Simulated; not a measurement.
# Optical spectrum of As, level by level

Settings are changed, step by step, from a base run on As. The cell comes from an older database entry, whose edges can differ from later determinations, mostly by under a per cent.

Calculated with an electronic-structure code; DFT, PBE, plane-wave PAW, default files, scalar-relativistic, independent-particle optical response without local fields.

The database entry behind the starting cell differs from later determinations by our own check (old inner coordinate), so it need not match the best structure at ambient conditions.

## (1) Starting point

Symmetry: R-3m, No. 166, trigonal system. The conventional cell has a = 3.762 Å, b = 3.762 Å, c = 10.542 Å, α = 90.00°, β = 90.00°, γ = 120.00°. As has 3 As at 2.51 Å nearest.

## (2) Spectrum

The spectrum is a sum over vertical transitions between filled and empty bands at the fixed density, so many empty bands are needed.

input.yaml reads:

```yaml
crystal:
  lattice:
    - [1.8807968987, 1.0858785957, 3.5140619945]
    - [-1.8807968987, 1.0858785957, 3.5140619945]
    - [0.0, -2.1717571915, 3.5140619945]
  atoms:
    - { symbol: As, position: [0.226, 0.226, 0.226] }
    - { symbol: As, position: [0.774, 0.774, 0.774] }
kpoints:
  mp_grid: { grid: [9, 9, 9] }
scf:
  occupations: { method: fermi_dirac, width: 0.05 }
hamiltonian:
  xc: pbe
  pseudopotentials: { kind: paw }
output:
  optics:
    e_range: [0, 20]
    de: 0.05
    sigma: 0.15
    drude_damping: 0.05
    nscf_kmesh: { grid: [12, 12, 12] }
    bands: { spectra_wanted_up_to: 20 }
```

Started as:

```bash
> dft run input.yaml --threads 4 --pin off --max-ram 8192MiB --backend cpu --events-out ev --progress --plain --runs-dir out
```

Numbers of over 12 decimals in the logs are rounded to 6 here.

What it wrote:

```text
[...]
Crystal: 2 atoms, lattice volume = 43.061 Å³
Basis set: ecut = 420 eV, 845 PW (Γ)
Bands: 19, of which v1, the nominal top of the filled ones, is band 15 counted from 1 (14 counted from 0)
[...]
Space group: R-3m (ITA 166), of the structure as read, at distance tolerance 3.5e-5 Å
k-points: 85 of 729
[...]
SCF 1 converged in 10 iterations: F = -9712.257006 eV  dr2 = 1.60e-12
[...]
SCF converged after 10 iterations
Free energy (F): -9712.257006 eV
[...]
Fermi energy:    10.769655 eV
[...]
(head of the table of spectra)
# intraband_term = drude
# n_periodic_directions = 3
# eps1_interband_at_0(xx yy zz xy xz yz) = 103.040782 103.040782 70.083050 0.000000 -0.000000 0.000000
# eps1_interband_at_0_completed(xx yy zz) = 103.082884 103.082884 70.125252
# k_sum = mesh_cells
# eps2_relative_error = 0.0007
# drude_weight_relative_error = 0.0031
# eps1_interband_at_0_relative_error = 0.0172
# f_sum_interband_n_eff(xx yy zz) = 11.586004 11.586004 11.574948
# f_sum_interband_n_eff_momentum_only(xx yy zz) = 10.785020 10.785020 10.670713
# fermi_ev = 10.853979
# fermi_mp_grid = 12 12 12
# fermi_mp_shift = 0 0 0
# occupation_method = fermi_dirac
# smearing_width_ev = 5e-2
# drude_damping_ev = 5e-2
# drude_plasma_energy_squared_ev2(xx yy zz xy xz yz) = 8.291803 8.291803 8.130087 0.000000 0.000000 0.000000
# drude_plasma_energy_ev(xx yy zz) = 2.879549 2.879549 2.851331
# f_sum_intraband_n_eff(xx yy zz) = 0.258951 0.258951 0.253901
# f_sum_n_eff(xx yy zz) = 11.844955 11.844955 11.828849 of n_electrons = 30.000000
```

Elapsed: 2 min, on 4 threads of AMD EPYC 7R43, shared host; peak memory 1.3 GiB; 7.9 min of CPU time.

Numbers from this step:

```
main peak of the optical conductivity above 1 eV, first axis : 3.056 eV
Drude plasma energy, first axis                              : 2.880 eV
bands summed                                                 : 41
spectra valid up to                                          : 29.58 eV
program's estimate of the k-sum error in Im epsilon          : 0.07 %
electrons in the f-sum                                       : 11.84
```

The Im ε has structure finer than the step of the table below, so its rows give means over 0.5 eV, whole bins alone (the curve runs from 0.3 to 20 eV). Peaks (eV: height): E ∥ x or y 0.65: 61.8; E ∥ z 3.10: 47.6.

The Im ε by photon energy; means over each step:

```csv
photon energy (eV),E ∥ x or y,E ∥ z
1.0,48.9,16.3
1.5,39.3,15.6
2.0,33.7,16.7
2.5,29.2,22.8
3.0,28.1,41.5
3.5,19.2,26.3
4.0,12.5,13.6
4.5,9.70,9.99
5.0,8.87,7.79
5.5,9.22,6.84
6.0,6.33,4.92
6.5,3.47,3.45
7.0,2.32,2.54
7.5,1.85,2.44
8.0,2.23,4.12
8.5,2.89,4.38
9.0,2.63,3.38
9.5,1.97,2.71
10.0,1.61,2.19
10.5,1.30,1.79
11.0,1.06,1.47
11.5,0.939,1.21
12.0,0.836,1.09
12.5,0.715,0.967
13.0,0.595,0.807
13.5,0.510,0.682
14.0,0.503,0.665
14.5,0.482,0.617
15.0,0.432,0.510
15.5,0.401,0.446
16.0,0.371,0.393
16.5,0.330,0.371
17.0,0.305,0.318
17.5,0.278,0.240
18.0,0.228,0.203
18.5,0.168,0.173
19.0,0.162,0.175
19.5,0.149,0.159
```

## (3) Functional LDA

The cell stays as it is, so only the potential changes with the functional.

This step: DFT, LDA, plane-wave PAW, default files, scalar-relativistic, independent-particle optical response without local fields.

input.yaml: that of step 2 with these lines changed.

```diff
@@ -13,3 +13,3 @@
 hamiltonian:
-  xc: pbe
+  xc: lda
   pseudopotentials: { kind: paw }
```

What it wrote:

```text
[...]
Crystal: 2 atoms, lattice volume = 43.061 Å³
Basis set: ecut = 420 eV, 845 PW (Γ)
Bands: 19, of which v1, the nominal top of the filled ones, is band 15 counted from 1 (14 counted from 0)
[...]
k-points: 85 of 729
[...]
SCF 1 converged in 10 iterations: F = -9547.328253 eV  dr2 = 7.44e-13
[...]
SCF converged after 10 iterations
Free energy (F): -9547.328253 eV
[...]
Fermi energy:    10.394318 eV
[...]
(head of the table of spectra)
# intraband_term = drude
# n_periodic_directions = 3
[...]
# eps1_interband_at_0_completed(xx yy zz) = 106.829728 106.829728 67.365676
# k_sum = mesh_cells
# eps2_relative_error = 0.0007
# drude_weight_relative_error = 0.0021
# eps1_interband_at_0_relative_error = 0.0195
# f_sum_interband_n_eff(xx yy zz) = 11.566997 11.566997 11.557368
# f_sum_interband_n_eff_momentum_only(xx yy zz) = 10.779592 10.779592 10.668324
# fermi_ev = 10.490211
# fermi_mp_grid = 12 12 12
# fermi_mp_shift = 0 0 0
# occupation_method = fermi_dirac
# smearing_width_ev = 5e-2
# drude_damping_ev = 5e-2
[...]
# drude_plasma_energy_ev(xx yy zz) = 2.962863 2.962863 2.930341
# f_sum_intraband_n_eff(xx yy zz) = 0.274153 0.274153 0.268167
# f_sum_n_eff(xx yy zz) = 11.841150 11.841150 11.825536 of n_electrons = 30.000000
```

It took 2.1 min on 4 threads; peak memory 1.2 GiB; 8.1 min of CPU time.

This step gave:

```
main peak of the optical conductivity above 1 eV, first axis : 2.991 eV
Drude plasma energy, first axis                              : 2.963 eV
spectra valid up to                                          : 29.59 eV
```

The Im ε, E ∥ x or y has structure finer than the step of the table below, so its rows give means over 0.5 eV, whole bins alone (the curve runs from 0.3 to 20 eV). Peaks (eV: height): base run 0.65: 61.8; functional LDA 0.70: 64.7.

The runs together, line E ∥ x or y. The Im ε, E ∥ x or y by photon energy; means over each step:

```csv
photon energy (eV),base run,functional LDA
1.0,48.9,51.9
1.5,39.3,40.7
2.0,33.7,34.5
2.5,29.2,29.9
3.0,28.1,28.0
3.5,19.2,18.2
4.0,12.5,11.8
4.5,9.70,9.49
5.0,8.87,8.71
5.5,9.22,9.18
6.0,6.33,5.89
6.5,3.47,3.29
7.0,2.32,2.24
7.5,1.85,1.83
8.0,2.23,2.30
8.5,2.89,2.89
9.0,2.63,2.60
9.5,1.97,1.96
10.0,1.61,1.59
10.5,1.30,1.28
11.0,1.06,1.06
11.5,0.939,0.942
12.0,0.836,0.834
12.5,0.715,0.713
13.0,0.595,0.586
13.5,0.510,0.513
14.0,0.503,0.508
14.5,0.482,0.484
15.0,0.432,0.434
15.5,0.401,0.403
16.0,0.371,0.371
16.5,0.330,0.333
17.0,0.305,0.308
17.5,0.278,0.280
18.0,0.228,0.229
18.5,0.168,0.168
19.0,0.162,0.162
19.5,0.149,0.151
```

The conductivity's main peak above 1 eV goes from 3.06 to 2.99 eV and the Drude plasma energy along the first axis goes from 2.88 to 2.96 eV, at about the same cost.

## (4) Functional r2SCAN

The geometry of step 2 again, with the functional and the cutoff changed.

One rung up from the GGA: a meta-GGA.

This step: DFT, r2SCAN, plane-wave PAW, default files, scalar-relativistic, independent-particle optical response without local fields.

input.yaml: that of step 3 with these lines changed.

```diff
@@ -13,3 +13,3 @@
 hamiltonian:
-  xc: lda
+  xc: r2scan
   pseudopotentials: { kind: paw }
```

Total energies of two functionals don't compare. The cutoff isn't typed and follows the default for these files.

What it wrote:

```text
[...]
Crystal: 2 atoms, lattice volume = 43.061 Å³
Basis set: ecut = 500 eV, 1111 PW (Γ), exchange–correlation on 128×128×128 points (64 copies of the dense FFT grid, shifted against one another)
Bands: 19, of which v1, the nominal top of the filled ones, is band 15 counted from 1 (14 counted from 0)
[...]
k-points: 85 of 729
[...]
SCF 1 converged in 10 iterations: F = -9729.127179 eV  dr2 = 1.65e-12
[...]
SCF converged after 10 iterations
Free energy (F): -9729.127179 eV
[...]
Fermi energy:    10.762196 eV
[...]
(head of the table of spectra)
# intraband_term = drude
# n_periodic_directions = 3
[...]
# eps1_interband_at_0_completed(xx yy zz) = 97.058922 97.058922 51.797617
# k_sum = mesh_cells
# eps2_relative_error = 0.0006
# drude_weight_relative_error = 0.0065
# eps1_interband_at_0_relative_error = 0.0166
# f_sum_interband_n_eff(xx yy zz) = 12.236620 12.236620 12.234346
# f_sum_interband_n_eff_momentum_only(xx yy zz) = 10.307966 10.307966 10.218618
# fermi_ev = 10.833941
# fermi_mp_grid = 12 12 12
# fermi_mp_shift = 0 0 0
# occupation_method = fermi_dirac
# smearing_width_ev = 5e-2
# drude_damping_ev = 5e-2
[...]
# drude_plasma_energy_ev(xx yy zz) = 2.601317 2.601317 2.490174
# f_sum_intraband_n_eff(xx yy zz) = 0.211327 0.211327 0.193655
# f_sum_n_eff(xx yy zz) = 12.447948 12.447948 12.428001 of n_electrons = 30.000000
```

It took 2.3 min on 4 threads; peak memory 1.5 GiB.

This step gave:

- main peak of the optical conductivity above 1 eV, first axis: 3.421 eV
- Drude plasma energy, first axis: 2.601 eV
- spectra valid up to: 31.14 eV
- program's estimate of the k-sum error in Im epsilon: 0.06 %
- electrons in the f-sum: 12.45

The Im ε, E ∥ x or y has structure finer than the step of the table below, so its rows give means over 0.5 eV, whole bins alone (the curve runs from 0.3 to 20 eV). Peaks (eV: height): base run 0.65: 61.8; functional r2SCAN 0.60: 53.5.

The runs together, line E ∥ x or y. Table of Im ε, E ∥ x or y by photon energy; means over each step:

```csv
photon energy (eV),base run,functional r2SCAN
1.0,48.9,40.1
1.5,39.3,33.4
2.0,33.7,30.2
2.5,29.2,26.3
3.0,28.1,25.0
3.5,19.2,23.6
4.0,12.5,16.0
4.5,9.70,10.7
5.0,8.87,9.13
5.5,9.22,8.01
6.0,6.33,8.33
6.5,3.47,5.73
7.0,2.32,3.19
7.5,1.85,2.16
8.0,2.23,1.72
8.5,2.89,1.98
9.0,2.63,2.68
9.5,1.97,2.62
10.0,1.61,2.04
10.5,1.30,1.67
11.0,1.06,1.38
11.5,0.939,1.11
12.0,0.836,0.948
12.5,0.715,0.859
13.0,0.595,0.760
13.5,0.510,0.654
14.0,0.503,0.522
14.5,0.482,0.491
15.0,0.432,0.492
15.5,0.401,0.455
16.0,0.371,0.414
16.5,0.330,0.391
17.0,0.305,0.356
17.5,0.278,0.319
18.0,0.228,0.292
18.5,0.168,0.271
19.0,0.162,0.208
19.5,0.149,0.164
```

The conductivity's main peak above 1 eV goes from 3.06 to 3.42 eV and the Drude plasma energy along the first axis goes from 2.88 to 2.60 eV, at about the same cost.

## (5) Spin-orbit coupling

Spin-orbit coupling splits p, d and f bands, most on heavy atoms, and doubles the states to solve for.

This step: DFT, PBE, plane-wave PAW, default files, with spin-orbit coupling, independent-particle optical response without local fields.

input.yaml: that of step 4 with these lines changed.

```diff
@@ -13,4 +13,7 @@
 hamiltonian:
-  xc: r2scan
-  pseudopotentials: { kind: paw }
+  xc: pbe
+  pseudopotentials: { kind: paw_fr }
+magnetization:
+  noncollinear: true
+  spin_orbit: true
 output:
```

What it wrote:

```text
Engine: dft, x86_64-unknown-linux-gnu
Pseudopotentials: kind: paw_fr
Pseudopotential: As, paw_fr, valence charge 15, recommended cutoff 420 eV (normal), As.paw#standard-fr
Functional definition: PBE
  parameter kappa = 0.804
  parameter beta = 0.066725
  exchange = pbe_x(kappa = kappa, mu = beta*pi^2/3)
  correlation = pbe_c(beta = beta)
non-collinear run that drives no moment, with spin-orbit: no starting moment large enough to seed its density (crystal.atoms[].spin), no starting occupations that ask for one, no magnetisation constraint and no magnetic field, so the semilocal B_xc is pinned to zero
Crystal: 2 atoms, lattice volume = 43.061 Å³
Basis set: ecut = 420 eV, 845 PW (Γ)
Bands: 38, of which v1, the nominal top of the filled ones, is band 30 counted from 1 (29 counted from 0)
Symmetry: 12 space group operations + 12 with time reversal
Magnetic group: BNS 166.98 (UNI 1328), of the structure as read, at distance tolerance 3.5e-5 Å
k-points: 85 of 729
Projection manifold: j_resolved (fully-relativistic pseudo-atomic orbitals)
Non-local potential: As, projectors of the file, l = 0: 2, l = 1: 4, l = 2: 6, l = 3: 2
PAW form: soft (Blöchl's): semilocal exchange-correlation on the pseudo side does not see the compensation charge
PAW one-centre angular grid: As, 590 points (default); XC on 64 Gauss nodes
Initial density: superposition of atomic densities (chi_scale 0.1, normalization cell)
Initial wavefunctions: pseudopotential atomic-orbital guess
Functional: x = pbe(κ = 0.804, μ = 0.219515), c = pbe(β = 0.066725)
SCF iter   1: F=—  HF=-9712.515266 eV  |F-HF|=—  |Δ(HF+E_count)|=         —  Δρ=2.41e-2  dr2=1.61e-1  dr2_m=0.00e0 (ungated)  ethr=3.10e-3  |M|=0.00e0 ∫|m|=0.00e0 μB  |m|>n=0.0e0 m-floor=0.0e0 τ_xc=0.0e0  β_m=0.30  ⟨swp⟩=7.7  Hψ=7430  notcnv=0  defer=6
preconditioner: auto → Kerker (q_TF=auto, 2.569 Å⁻¹)  [metal: Δε(μ)=0.097 eV  Ē_g=10.281 eV  σ=0.050 eV  W_gap=0.44  n_scr=14 (ndim 8)  ℏωp=17.9 eV  f_vac=0.000  D(μ)=0.18/eV (n_scr^D=0)]
spin=Noncollinear: Kerker preconditioning applied to the charge; magnetization (m_x, m_y, m_z) channels mix plain (no charge-response kernel on spin).
SCF iter   2: F=—  HF=-9712.513668 eV  |F-HF|=—  |Δ(HF+E_count)|=   1.60e-3  Δρ=1.88e-2  dr2=1.02e-1  dr2_m=0.00e0 (ungated)  ethr=5.36e-4  |M|=0.00e0 ∫|m|=0.00e0 μB  |m|>n=0.0e0 m-floor=0.0e0 τ_xc=0.0e0  β_m=0.62  ⟨swp⟩=1.0  Hψ=1955  notcnv=0  defer=48
SCF iter   3: F=—  HF=-9712.511754 eV  |F-HF|=—  |Δ(HF+E_count)|=   1.91e-3  Δρ=2.63e-3  dr2=4.32e-3  dr2_m=0.00e0 (ungated)  ethr=3.39e-4  |M|=0.00e0 ∫|m|=0.00e0 μB  |m|>n=0.0e0 m-floor=0.0e0 τ_xc=0.0e0  β_m=0.60  ⟨swp⟩=2.0  Hψ=1777  notcnv=0  defer=56
SCF iter   4: F=—  HF=-9712.511321 eV  |F-HF|=—  |Δ(HF+E_count)|=   4.33e-4  Δρ=1.53e-3  dr2=1.27e-3  dr2_m=0.00e0 (ungated)  ethr=1.44e-5  |M|=0.00e0 ∫|m|=0.00e0 μB  |m|>n=0.0e0 m-floor=0.0e0 τ_xc=0.0e0  β_m=0.80  ⟨swp⟩=2.0  Hψ=2695  notcnv=0  defer=70
SCF iter   5: F=—  HF=-9712.511951 eV  |F-HF|=—  |Δ(HF+E_count)|=   6.30e-4  Δρ=5.09e-4  dr2=1.26e-4  dr2_m=0.00e0 (ungated)  ethr=4.24e-6  |M|=0.00e0 ∫|m|=0.00e0 μB  |m|>n=0.0e0 m-floor=0.0e0 τ_xc=0.0e0  β_m=0.90  ⟨swp⟩=2.0  Hψ=1953  notcnv=0  defer=70
SCF iter   6: F=—  HF=-9712.512070 eV  |F-HF|=—  |Δ(HF+E_count)|=   1.19e-4  Δρ=8.60e-5  dr2=2.67e-6  dr2_m=0.00e0 (ungated)  ethr=4.20e-7  |M|=0.00e0 ∫|m|=0.00e0 μB  |m|>n=0.0e0 m-floor=0.0e0 τ_xc=0.0e0  β_m=0.95  ⟨swp⟩=2.0  Hψ=1954  notcnv=0  defer=70
SCF iter   7: F=—  HF=-9712.512076 eV  |F-HF|=—  |Δ(HF+E_count)|=   5.07e-6  Δρ=1.67e-5  dr2=9.92e-8  dr2_m=0.00e0 (ungated)  ethr=8.92e-9  |M|=0.00e0 ∫|m|=0.00e0 μB  |m|>n=0.0e0 m-floor=0.0e0 τ_xc=0.0e0  β_m=0.97  ⟨swp⟩=2.0  Hψ=2805  notcnv=0  defer=70
SCF iter   8: F=—  HF=-9712.512076 eV  |F-HF|=—  |Δ(HF+E_count)|=   1.77e-7  Δρ=3.77e-6  dr2=8.93e-9  dr2_m=0.00e0 (ungated)  ethr=3.31e-10  |M|=0.00e0 ∫|m|=0.00e0 μB  |m|>n=0.0e0 m-floor=0.0e0 τ_xc=0.0e0  β_m=0.99  ⟨swp⟩=2.0  Hψ=1953  notcnv=0  defer=70
SCF iter   9: F=—  HF=-9712.512076 eV  |F-HF|=—  |Δ(HF+E_count)|=   6.12e-9  Δρ=1.22e-6  dr2=1.12e-9  dr2_m=0.00e0 (ungated)  ethr=2.98e-11  |M|=0.00e0 ∫|m|=0.00e0 μB  |m|>n=0.0e0 m-floor=0.0e0 τ_xc=0.0e0  β_m=0.99  ⟨swp⟩=3.0  Hψ=2810  notcnv=0  defer=70
SCF iter  10: F=—  HF=-9712.512076 eV  |F-HF|=—  |Δ(HF+E_count)|=  4.87e-10  Δρ=3.41e-7  dr2=7.87e-11  dr2_m=0.00e0 (ungated)  ethr=3.72e-12  |M|=0.00e0 ∫|m|=0.00e0 μB  |m|>n=0.0e0 m-floor=0.0e0 τ_xc=0.0e0  β_m=1.00  ⟨swp⟩=2.0  Hψ=1953  notcnv=0  defer=70
SCF iter  11: F=-9712.512076 eV  HF=-9712.512076 eV  |F-HF|=0.00e0  |Δ(HF+E_count)|=  2.18e-11  Δρ=8.63e-8  dr2=5.69e-12  dr2_m=0.00e0 (ungated)  ethr=1.00e-12  |M|=0.00e0 ∫|m|=0.00e0 μB  |m|>n=0.0e0 m-floor=0.0e0 τ_xc=0.0e0  ⟨swp⟩=7.0  Hψ=4374  notcnv=0
SCF 1 converged in 11 iterations: F = -9712.512076 eV  dr2 = 5.69e-12
[...]
NSCF: frozen V_eff on 189 k-points
```

Elapsed: 14 min, on 4 threads; peak memory 3.2 GiB.

The run was cut off at the time limit after its SCF cycle had converged; no result of it is taken.

## (6) Cost and result

Missteps, static runs and runs along another axis are left out of this table.

Times are for 4 threads of AMD EPYC 7R43, shared host. Results by setting:

```csv
no.,run,"Drude plasma energy, first axis (eV)","main peak of the optical conductivity above 1 eV, first axis (eV)",time,memory (GiB)
1,spectrum,2.880,3.056,2 min,1.3
2,functional LDA,2.963,2.991,2.1 min,1.2
3,functional r2SCAN,2.601,3.421,2.3 min,1.5
```

## (7) Summary of results

| Property | Result |
| --- | --- |
| main peak of the optical conductivity above 1 eV, first axis | 3.06 eV |
| Drude plasma energy, first axis | 2.88 eV |

In words: The Drude plasma energy along the first axis moves most in “functional r2SCAN” (-10 %) and “functional LDA” (+3 %). Along x the bare Drude plasma energy is 2.9 eV; Re ε first rises through zero at 0.31 eV, far lower, because interband transitions screen the carriers. Im ε is 52 there, so the loss peak at that energy is weak. Across the runs of step 6 the Drude plasma energy, first axis runs from 2.60 eV (functional r2SCAN) to 2.96 eV (functional LDA). In the base run ε includes the program's bounded estimate of what the bands above those summed add. The carriers' damping of 0.05 eV is typed, not computed; at 0.8 eV the carriers give 1 % of Im ε along the first axis; the rest comes from the sum over bands, which at low energy also holds close bands and the noise of the mesh. The Fermi-Dirac width of 0.05 eV acts as an electron temperature of 580 K in the carriers' term. Besides steps told in other documents, this task had 1 step that ran out of time; those not told in a step above aren't shown.

[Logs are printed without paths, hosts, clocks, repeated set-up lines and the standing remarks that a program may print on its own settings, such as how far it seeks lower states.]

[Hosts, paths, dates, database ids (printed as entryN), source tags and the programs' standing remarks are cut or masked in the printed files.]
